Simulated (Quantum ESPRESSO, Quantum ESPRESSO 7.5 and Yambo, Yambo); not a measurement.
**Quasiparticle gap of TePb (Fm-3m) in Yambo**

Aim: the G0W0 gap of TePb (Fm-3m) on PBE, step by step.

Method: PBE and many-body steps on it, plane waves, in Quantum ESPRESSO 7.5 and Yambo 5.3.0.

**What was measured.**

- Gap 0.19 eV: electronic band gap at 4 K; 4 K; bulk crystal (quoted in “Lattice Properties of PbX (X = S, Se, Te): Experimental Studies and ab initio Calculations Including Spin-Orbit Effects”, 2008, arxiv:0808.3152).

- Gap 0.37 eV: thermally activated gap from Seebeck maximum; Seebeck coefficient maximum; bulk crystal (Bridgman-grown p-type crystal, maximum near 450-500 K) (“Site-Specific Contributions to the Band Inversion in a Topological Crystalline Insulator”, 2015, arxiv:1506.06328).

- Gap 0.32 eV: direct gap at L; earlier experiment (Expt. column of Table 1); 300 K; bulk crystal (literature value) (quoted in “Electronic band structure of epitaxial PbTe (111) thin films observed by angle-resolved photoemission spectroscopy”, 2017, arxiv:1704.07516).

## 1. Starting point

Symmetry: Fm-3m, No. 225, cubic system. The conventional cell has a = 6.462 Å, b = 6.462 Å, c = 6.462 Å, α = 90.00°, β = 90.00°, γ = 90.00°. Te has 6 Pb at 3.23 Å nearest. Nearest to Pb lie 6 Te at 3.23 Å. Farther neighbours and most contacts between anions are not listed.

The cell and positions come from the Crystallography Open Database and are kept as given unless a step says otherwise. Spin-orbit coupling is left out unless a step names it.

## 2. Ground state

This step: Quantum ESPRESSO 7.5; DFT, PBE, plane waves, norm-conserving pseudopotentials.

The ground-state density comes first.

pw.in reads:

```
&control
  calculation = 'scf'
  prefix = 'x'
  outdir = 'o'
  pseudo_dir = 'pseudo'
/
&system
  ibrav = 0
  nat = 2
  ntyp = 2
  ecutwfc = 88.0
  nbnd = 28
  force_symmorphic = .true.
/
&electrons
  conv_thr = 1e-10
  electron_maxstep = 80
  mixing_beta = 0.5
/
ATOMIC_SPECIES
  Te 127.6 Te.upf
  Pb 207.2 Pb.upf
CELL_PARAMETERS angstrom
  -0.0000000000 3.2310000000 3.2310000000
  3.2310000000 0.0000000000 3.2310000000
  3.2310000000 3.2310000000 0.0000000000
ATOMIC_POSITIONS crystal
  Te 0.5000000000 0.5000000000 0.5000000000
  Pb 0.0000000000 0.0000000000 0.0000000000
K_POINTS automatic
  6 6 6 0 0 0
```

On the command line:

```bash
OMP_NUM_THREADS=1 mpirun -n 8 pw.x -nk 8 -in pw.in > pw.out
```

What it wrote:

```text
Program PWSCF v.7.5 starts

     This program is part of the open-source Quantum ESPRESSO suite
     for quantum simulation of materials; please cite
         "P. Giannozzi et al., J. Phys.:Condens. Matter 21 395502 (2009);
         "P. Giannozzi et al., J. Phys.:Condens. Matter 29 465901 (2017);
         "P. Giannozzi et al., J. Chem. Phys. 152 154105 (2020);
     in publications or presentations arising from this work. More details at
     Message from routine setup:
     using ibrav=0 with symmetry is DISCOURAGED, use correct ibrav instead

     G-vector sticks info

     bravais-lattice index     =            0
     lattice parameter (alat)  =       8.6348  a.u.
     unit-cell volume          =     455.2369 (a.u.)^3
     number of atoms/cell      =            2
     number of atomic types    =            2
     number of electrons       =        46.00
     number of Kohn-Sham states=           28
     kinetic-energy cutoff     =      88.0000  Ry
     charge density cutoff     =     352.0000  Ry
     scf convergence threshold =      1.0E-10
     mixing beta               =       0.5000
     number of iterations used =            8  plain     mixing
     Exchange-correlation= PBE
                           (   1   4   3   4   0   0   0)

     celldm(1)=   8.634771  celldm(2)=   0.000000  celldm(3)=   0.000000
     celldm(4)=   0.000000  celldm(5)=   0.000000  celldm(6)=   0.000000

     crystal axes: (cart. coord. in units of alat)
               a(1) = (  -0.000000   0.707107   0.707107 )
               a(2) = (   0.707107   0.000000   0.707107 )
               a(3) = (   0.707107   0.707107   0.000000 )

     reciprocal axes: (cart. coord. in units 2 pi/alat)
               b(1) = ( -0.707107  0.707107  0.707107 )
               b(2) = (  0.707107 -0.707107  0.707107 )
               b(3) = (  0.707107  0.707107 -0.707107 )
     Pseudo is Norm-conserving + core correction, Zval = 24.0
     Generated using ONCVPSP code by D. R. Hamann
     Using radial grid of 1294 points,  8 beta functions with:
     Pseudo is Norm-conserving + core correction, Zval = 22.0
     Generated using ONCVPSP code by D. R. Hamann
     Using radial grid of 1692 points,  7 beta functions with:
     Te               24.00   127.60000     Te( 1.00)
     Pb               22.00   207.20000     Pb( 1.00)

     48 Sym. Ops., with inversion, found

   Cartesian axes

     site n.     atom                  positions (alat units)
         1        Te     tau(   1) = (   0.7071068   0.7071068   0.7071068  )
         2        Pb     tau(   2) = (   0.0000000   0.0000000   0.0000000  )

     number of k points=    16
                       cart. coord. in units 2pi/alat
        k(    1) = (   0.0000000   0.0000000   0.0000000), wk =   0.0092593
        k(    2) = (   0.1178511   0.1178511  -0.1178511), wk =   0.0740741
        k(    3) = (   0.2357023   0.2357023  -0.2357023), wk =   0.0740741
        k(    4) = (  -0.3535534  -0.3535534   0.3535534), wk =   0.0370370
        k(    5) = (   0.2357023   0.0000000  -0.0000000), wk =   0.0555556
        k(    6) = (   0.3535534   0.1178511  -0.1178511), wk =   0.2222222
        k(    7) = (  -0.2357023  -0.4714045   0.4714045), wk =   0.2222222
        k(    8) = (  -0.1178511  -0.3535534   0.3535534), wk =   0.2222222
        k(    9) = (   0.0000000  -0.2357023   0.2357023), wk =   0.1111111
        k(   10) = (   0.4714045   0.0000000  -0.0000000), wk =   0.0555556
     [... 4 further rows ...]
        k(   15) = (  -0.1178511  -0.3535534   0.5892557), wk =   0.2222222
        k(   16) = (  -0.7071068   0.2357023   0.0000000), wk =   0.1111111

     Dense  grid:    50701 G-vectors     FFT dimensions: (  54,  54,  54)

     Initial potential from superposition of free atoms

     starting charge      45.9976, renormalised to      46.0000
     Starting wfcs are   26 randomized atomic wfcs +    2 random wfcs

     per-process dynamical memory:    40.4 Mb

     Self-consistent Calculation

     iteration #  1     ecut=    88.00 Ry     beta= 0.50

     Threshold (ethr) on eigenvalues was too large:
     Diagonalizing with lowered threshold

     total energy              =    -980.61845912 Ry
     estimated scf accuracy    <       0.03309965 Ry

     iteration #  2     ecut=    88.00 Ry     beta= 0.50

     total energy              =    -980.62593971 Ry
     estimated scf accuracy    <       0.00284529 Ry

     iteration #  3     ecut=    88.00 Ry     beta= 0.50

     total energy              =    -980.62653722 Ry
     estimated scf accuracy    <       0.00039738 Ry

     iteration #  4     ecut=    88.00 Ry     beta= 0.50

     total energy              =    -980.62657495 Ry
     estimated scf accuracy    <       0.00001884 Ry

     iteration #  5     ecut=    88.00 Ry     beta= 0.50

     total energy              =    -980.62657834 Ry
     estimated scf accuracy    <       0.00000095 Ry

     iteration #  6     ecut=    88.00 Ry     beta= 0.50

     total energy              =    -980.62657856 Ry
     estimated scf accuracy    <       0.00000004 Ry

     iteration #  7     ecut=    88.00 Ry     beta= 0.50

     total energy              =    -980.62657857 Ry
     estimated scf accuracy    <       0.00000002 Ry

     iteration #  8     ecut=    88.00 Ry     beta= 0.50

     total energy              =    -980.62657858 Ry
     estimated scf accuracy    <          7.5E-10 Ry

     iteration #  9     ecut=    88.00 Ry     beta= 0.50

     End of self-consistent calculation

          k = 0.0000 0.0000 0.0000 (  6375 PWs)   bands (ev):

  -148.2927-129.0559 -98.3157 -98.3157 -98.3157 -70.7414 -70.7414 -70.7414
   -25.5802 -25.5802 -25.5751 -25.5751 -25.5751  -6.1430  -6.1430  -6.1347
    -6.1347  -6.1347  -1.4352   4.9817   9.2393   9.2393   9.2393  14.6642
    14.6642  14.6642  16.4103  16.4103

          k = 0.1179 0.1179-0.1179 (  6321 PWs)   bands (ev):

  -148.2927-129.0559 -98.3157 -98.3157 -98.3157 -70.7414 -70.7414 -70.7414
   -25.5797 -25.5797 -25.5745 -25.5745 -25.5744  -6.1466  -6.1466  -6.1340
    -6.1308  -6.1308  -1.1991   4.2545   9.3109   9.3109   9.6289  13.4867
    13.7295  13.7295  16.2615  16.9212

          k = 0.2357 0.2357-0.2357 (  6345 PWs)   bands (ev):

  -148.2927-129.0559 -98.3157 -98.3157 -98.3157 -70.7414 -70.7414 -70.7414
   -25.5798 -25.5798 -25.5745 -25.5744 -25.5744  -6.1547  -6.1547  -6.1330
    -6.1220  -6.1220  -0.5547   2.8601   9.5241   9.5241  10.2056  12.0489
    12.4407  12.4407  17.2070  18.2944

          k =-0.3536-0.3536 0.3536 (  6322 PWs)   bands (ev):

     [... further k-points ...]

     highest occupied, lowest unoccupied level (ev):    10.5849   11.3227

!    total energy              =    -980.62657858 Ry
     estimated scf accuracy    <          2.0E-11 Ry

     The total energy is the sum of the following terms:
     one-electron contribution =    -667.06104460 Ry
     hartree contribution      =     318.98060320 Ry
     xc contribution           =    -140.32520462 Ry
     ewald contribution        =    -492.22093255 Ry

     convergence has been achieved in   9 iterations

     XML data file, charge density, pseudopotentials, collected wavefunctions

=------------------------------------------------------------------------------=
   JOB DONE.
=------------------------------------------------------------------------------=
```

The job ended after 7.8 s (8 MPI ranks of Arm Neoverse V2, shared host; peak memory 0.7 GiB; 62 s of CPU time).

This step gave:

```yaml
total_energy: -13342.1043 eV
gap: 0.7378 eV
k_of_the_valence_top: 0, 0, -0.5
k_of_the_conduction_bottom: 0, 0, -0.5
least_direct_gap: 0.7378 eV
```

The gap is direct, at (0.000, 0.000, -0.500).

## 3. Bands along the symmetry lines

The cheap functional maps the bands first; the places of the edges decide which points the dearer methods must see.

pw.in reads:

```
&control
  calculation = 'bands'
  prefix = 'x'
  outdir = 'o'
  pseudo_dir = 'pseudo'
/
&system
  ibrav = 0
  nat = 2
  ntyp = 2
  ecutwfc = 88.0
  nbnd = 29
  force_symmorphic = .true.
/
&electrons
  conv_thr = 1e-9
  electron_maxstep = 80
  diago_full_acc = .true.
  diago_thr_init = 5e-6
/
ATOMIC_SPECIES
  Te 127.6 Te.upf
  Pb 207.2 Pb.upf
CELL_PARAMETERS angstrom
  -0.0000000000 3.2310000000 3.2310000000
  3.2310000000 0.0000000000 3.2310000000
  3.2310000000 3.2310000000 0.0000000000
ATOMIC_POSITIONS crystal
  Te 0.5000000000 0.5000000000 0.5000000000
  Pb 0.0000000000 0.0000000000 0.0000000000
K_POINTS crystal
  50
  0.00000000 0.00000000 0.00000000 1
  0.06250000 0.00000000 0.06250000 1
  0.12500000 0.00000000 0.12500000 1
  0.18750000 0.00000000 0.18750000 1
  0.25000000 0.00000000 0.25000000 1
  0.31250000 0.00000000 0.31250000 1
  0.37500000 0.00000000 0.37500000 1
  0.43750000 0.00000000 0.43750000 1
  0.50000000 0.00000000 0.50000000 1
  0.51562500 0.03125000 0.51562500 1
  0.53125000 0.06250000 0.53125000 1
  0.54687500 0.09375000 0.54687500 1
  0.56250000 0.12500000 0.56250000 1
  0.57812500 0.15625000 0.57812500 1
  0.59375000 0.18750000 0.59375000 1
  0.60937500 0.21875000 0.60937500 1
  0.62500000 0.25000000 0.62500000 1
  0.37500000 0.37500000 0.75000000 1
  0.32812500 0.32812500 0.65625000 1
  0.28125000 0.28125000 0.56250000 1
  0.23437500 0.23437500 0.46875000 1
  0.18750000 0.18750000 0.37500000 1
  0.14062500 0.14062500 0.28125000 1
  0.09375000 0.09375000 0.18750000 1
  0.04687500 0.04687500 0.09375000 1
  0.00000000 0.00000000 0.00000000 1
  0.06250000 0.06250000 0.06250000 1
  0.12500000 0.12500000 0.12500000 1
  0.18750000 0.18750000 0.18750000 1
  0.25000000 0.25000000 0.25000000 1
  0.31250000 0.31250000 0.31250000 1
  0.37500000 0.37500000 0.37500000 1
  0.43750000 0.43750000 0.43750000 1
  0.50000000 0.50000000 0.50000000 1
  0.50000000 0.46875000 0.53125000 1
  0.50000000 0.43750000 0.56250000 1
  0.50000000 0.40625000 0.59375000 1
  0.50000000 0.37500000 0.62500000 1
  0.50000000 0.34375000 0.65625000 1
  0.50000000 0.31250000 0.68750000 1
  0.50000000 0.28125000 0.71875000 1
  0.50000000 0.25000000 0.75000000 1
  0.50000000 0.21875000 0.71875000 1
  0.50000000 0.18750000 0.68750000 1
  0.50000000 0.15625000 0.65625000 1
  0.50000000 0.12500000 0.62500000 1
  0.50000000 0.09375000 0.59375000 1
  0.50000000 0.06250000 0.56250000 1
  0.50000000 0.03125000 0.53125000 1
  0.50000000 0.00000000 0.50000000 1
```

What it wrote:

```text
[banner, memory and clock lines left out]
Program PWSCF v.7.5 starts

     Atomic positions and unit cell read from directory:
     o/x.save/

     Message from routine setup:
     using ibrav=0 with symmetry is DISCOURAGED, use correct ibrav instead

     G-vector sticks info

     bravais-lattice index     =            0
     lattice parameter (alat)  =       8.6348  a.u.
     unit-cell volume          =     455.2369 (a.u.)^3
     number of atoms/cell      =            2
     number of atomic types    =            2
     number of electrons       =        46.00
     number of Kohn-Sham states=           29
     kinetic-energy cutoff     =      88.0000  Ry
     charge density cutoff     =     352.0000  Ry
     Exchange-correlation= PBE
                           (   1   4   3   4   0   0   0)

     celldm(1)=   8.634771  celldm(2)=   0.000000  celldm(3)=   0.000000
     celldm(4)=   0.000000  celldm(5)=   0.000000  celldm(6)=   0.000000

     crystal axes: (cart. coord. in units of alat)
               a(1) = (  -0.000000   0.707107   0.707107 )
               a(2) = (   0.707107   0.000000   0.707107 )
               a(3) = (   0.707107   0.707107   0.000000 )

     reciprocal axes: (cart. coord. in units 2 pi/alat)
               b(1) = ( -0.707107  0.707107  0.707107 )
               b(2) = (  0.707107 -0.707107  0.707107 )
               b(3) = (  0.707107  0.707107 -0.707107 )
     Pseudo is Norm-conserving + core correction, Zval = 24.0
     Generated using ONCVPSP code by D. R. Hamann
     Using radial grid of 1294 points,  8 beta functions with:
     Pseudo is Norm-conserving + core correction, Zval = 22.0
     Generated using ONCVPSP code by D. R. Hamann
     Using radial grid of 1692 points,  7 beta functions with:
     Te               24.00   127.60000     Te( 1.00)
     Pb               22.00   207.20000     Pb( 1.00)

     48 Sym. Ops., with inversion, found

   Cartesian axes

     site n.     atom                  positions (alat units)
         1        Te     tau(   1) = (   0.7071068   0.7071068   0.7071068  )
         2        Pb     tau(   2) = (   0.0000000   0.0000000   0.0000000  )

     number of k points=    50
                       cart. coord. in units 2pi/alat
        k(    1) = (   0.0000000   0.0000000   0.0000000), wk =   0.0400000
        k(    2) = (   0.0000000   0.0883883   0.0000000), wk =   0.0400000
        k(    3) = (   0.0000000   0.1767767   0.0000000), wk =   0.0400000
[...]
[... 38 further rows ...]
        k(   49) = (   0.0441942   0.7071068   0.0000000), wk =   0.0400000
        k(   50) = (   0.0000000   0.7071068   0.0000000), wk =   0.0400000

     Dense  grid:    50701 G-vectors     FFT dimensions: (  54,  54,  54)

     The potential is recalculated from file :
     o/x.save/charge-density

     Starting wfcs are   26 randomized atomic wfcs +    3 random wfcs

     Band Structure Calculation

     End of band structure calculation

          k = 0.0000 0.0000 0.0000 (  6375 PWs)   bands (ev):

  -148.2927-129.0558 -98.3157 -98.3157 -98.3157 -70.7414 -70.7414 -70.7414
   -25.5802 -25.5802 -25.5751 -25.5751 -25.5751  -6.1430  -6.1430  -6.1347
    -6.1347  -6.1347  -1.4352   4.9817   9.2393   9.2393   9.2393  14.6642
    14.6642  14.6642  16.4103  16.4103  16.4103

          k = 0.0000 0.0884 0.0000 (  6315 PWs)   bands (ev):

  -148.2927-129.0558 -98.3157 -98.3157 -98.3157 -70.7414 -70.7414 -70.7414
   -25.5797 -25.5797 -25.5746 -25.5745 -25.5745  -6.1446  -6.1426  -6.1350
[...]
14.6610  14.6610  16.1111  16.6310  16.6310

          k = 0.0000 0.1768 0.0000 (  6326 PWs)   bands (ev):

  -148.2927-129.0558 -98.3157 -98.3157 -98.3157 -70.7414 -70.7414 -70.7414
[...]
14.7023  14.7023  15.5851  17.2182  17.2182

          k =-0.0000 0.2652 0.0000 (  6326 PWs)   bands (ev):

[...]
k = 0.0000 0.4419-0.0000 (  6354 PWs)   bands (ev):

[...]
k =-0.0000 0.5303 0.0000 (  6330 PWs)   bands (ev):

[...]
k = 0.0000 0.6187-0.0000 (  6358 PWs)   bands (ev):

[...]
k = 0.4640 0.4640-0.0000 (  6365 PWs)   bands (ev):

[...]
k = 0.3315 0.3315-0.0000 (  6355 PWs)   bands (ev):

[...]
k = 0.3094 0.7071-0.0000 (  6340 PWs)   bands (ev):

[...]
k = 0.2210 0.7071-0.0000 (  6356 PWs)   bands (ev):

[...]
k = 0.1768 0.7071-0.0000 (  6340 PWs)   bands (ev):

[...]
k = 0.0442 0.7071 0.0000 (  6368 PWs)   bands (ev):

  -148.2927-129.0559 -98.3157 -98.3157 -98.3157 -70.7414 -70.7414 -70.7414
[...]
15.8995  16.0775  17.2616  20.9383  21.3203

          k = 0.0000 0.7071 0.0000 (  6346 PWs)   bands (ev):

  -148.2927-129.0559 -98.3157 -98.3157 -98.3157 -70.7414 -70.7414 -70.7414
   -25.5802 -25.5793 -25.5749 -25.5740 -25.5740  -6.2058  -6.1444  -6.1319
    -6.1090  -6.1090   0.2444   3.2908   6.0913   7.7878   7.7878  13.8880
    16.0585  16.0585  17.2894  20.8542  21.6204

     XML data file, pseudopotentials, collected wavefunctions
```

Elapsed: 5.7 s, on 8 MPI ranks; peak memory 0.61 GiB.

This step gave:

```yaml
gap: 0.7378 eV
k_of_the_valence_top: 0.5, 0.5, 0.5
k_of_the_conduction_bottom: 0.5, 0.5, 0.5
least_direct_gap: 0.7378 eV
```

The gap is 0.738 eV, as in the run before at this level.

Electronic bands along the path, in eV, zero at the top of the highest filled band:

```
    point  band 20  band 21  band 22  band 23  band 24  band 25  band 26  band 27
        Γ    -5.60    -1.35    -1.35    -1.35     4.08     4.08     4.08     5.83
  halfway    -6.85    -2.15    -2.15    -1.40     2.60     4.07     4.50     4.50
        X    -7.29    -4.49    -2.80    -2.80     3.30     5.47     5.47     6.70
  halfway    -7.52    -4.40    -2.67    -2.59     3.61     4.91     5.05     6.49
        U    -7.96    -4.11    -2.30    -2.08     3.58     3.79     5.14     5.95
jump to K    -7.96    -4.11    -2.30    -2.08     3.58     3.79     5.14     5.95
  halfway    -7.31    -2.46    -0.76    -0.14     1.34     1.64     4.24     6.13
        Γ    -5.60    -1.35    -1.35    -1.35     4.08     4.08     4.08     5.83
  halfway    -7.02    -1.18    -1.18    -0.65     2.13     2.46     2.46     5.97
        L    -8.59    -0.89    -0.89     0.00     0.74     1.28     1.28     8.39
  halfway    -8.32    -2.77    -2.56    -0.46     1.34     3.57     4.03     6.85
        W    -7.98    -3.78    -3.78    -0.36     1.68     5.23     5.23     6.85
  halfway    -7.66    -4.30    -3.13    -1.85     3.67     3.92     5.79     6.29
        X    -7.29    -4.49    -2.80    -2.80     3.30     5.47     5.47     6.70
```

The electronic bands as a text plot (rows in eV, shown from -8.0 to 5.8 only):

```
    5.5 |++        ++++    +     +++++++++++               ++++++
    5.0 |  ++   +++    ++++ ++                         +++++   +
    4.4 |  +++++        +     +++                      +    + +
    3.8 |++   ++++     ++++      ++++++++             +      ++
    3.2 | +       +++++                  +++         +         ++
    2.7 |     ++           +       ++      ++       ++      +
    2.1 |  ++               ++   ++         +++     +      +
    1.5 |    +                +++            +++++++ ++++++
    0.9 |                                      ++++++
    0.4 |
   -0.2 |    *                *****          **************
   -0.8 |  **               *********      **  *****       **
   -1.4 |**** **           ***     ************   ***
   -2.0 |    ***         ***     **                 **       **
   -2.5 |       ***********     *                    **        **
   -3.1 |                   ****                       *     ****
   -3.7 |         *        *                            *****
   -4.3 |          ********                                 *****
   -4.8 |
   -5.4 |*                            **
   -6.0 | ***                      ***  ***
   -6.6 |    *                   **        *
   -7.1 |     *********         *           *                  **
   -7.7 |              ****   **             **           *****
         Γ           X  U|K            Γ         L        W     X
```

(Continued in part 2 of 3.)

[Paths, hosts, dates, memory and timing lines, banners, echoed tables and standing remarks are left out of the program output.]

[Logs are printed without paths, hosts, clocks, repeated set-up lines and the standing remarks that a program may print on its own settings, such as how far it seeks lower states.]

[Runs of the session that timed out or met a known fault of the program may be left out.]

[Hosts, paths, dates, database ids (printed as entryN), source tags and the programs' standing remarks are cut or masked in the printed files.]
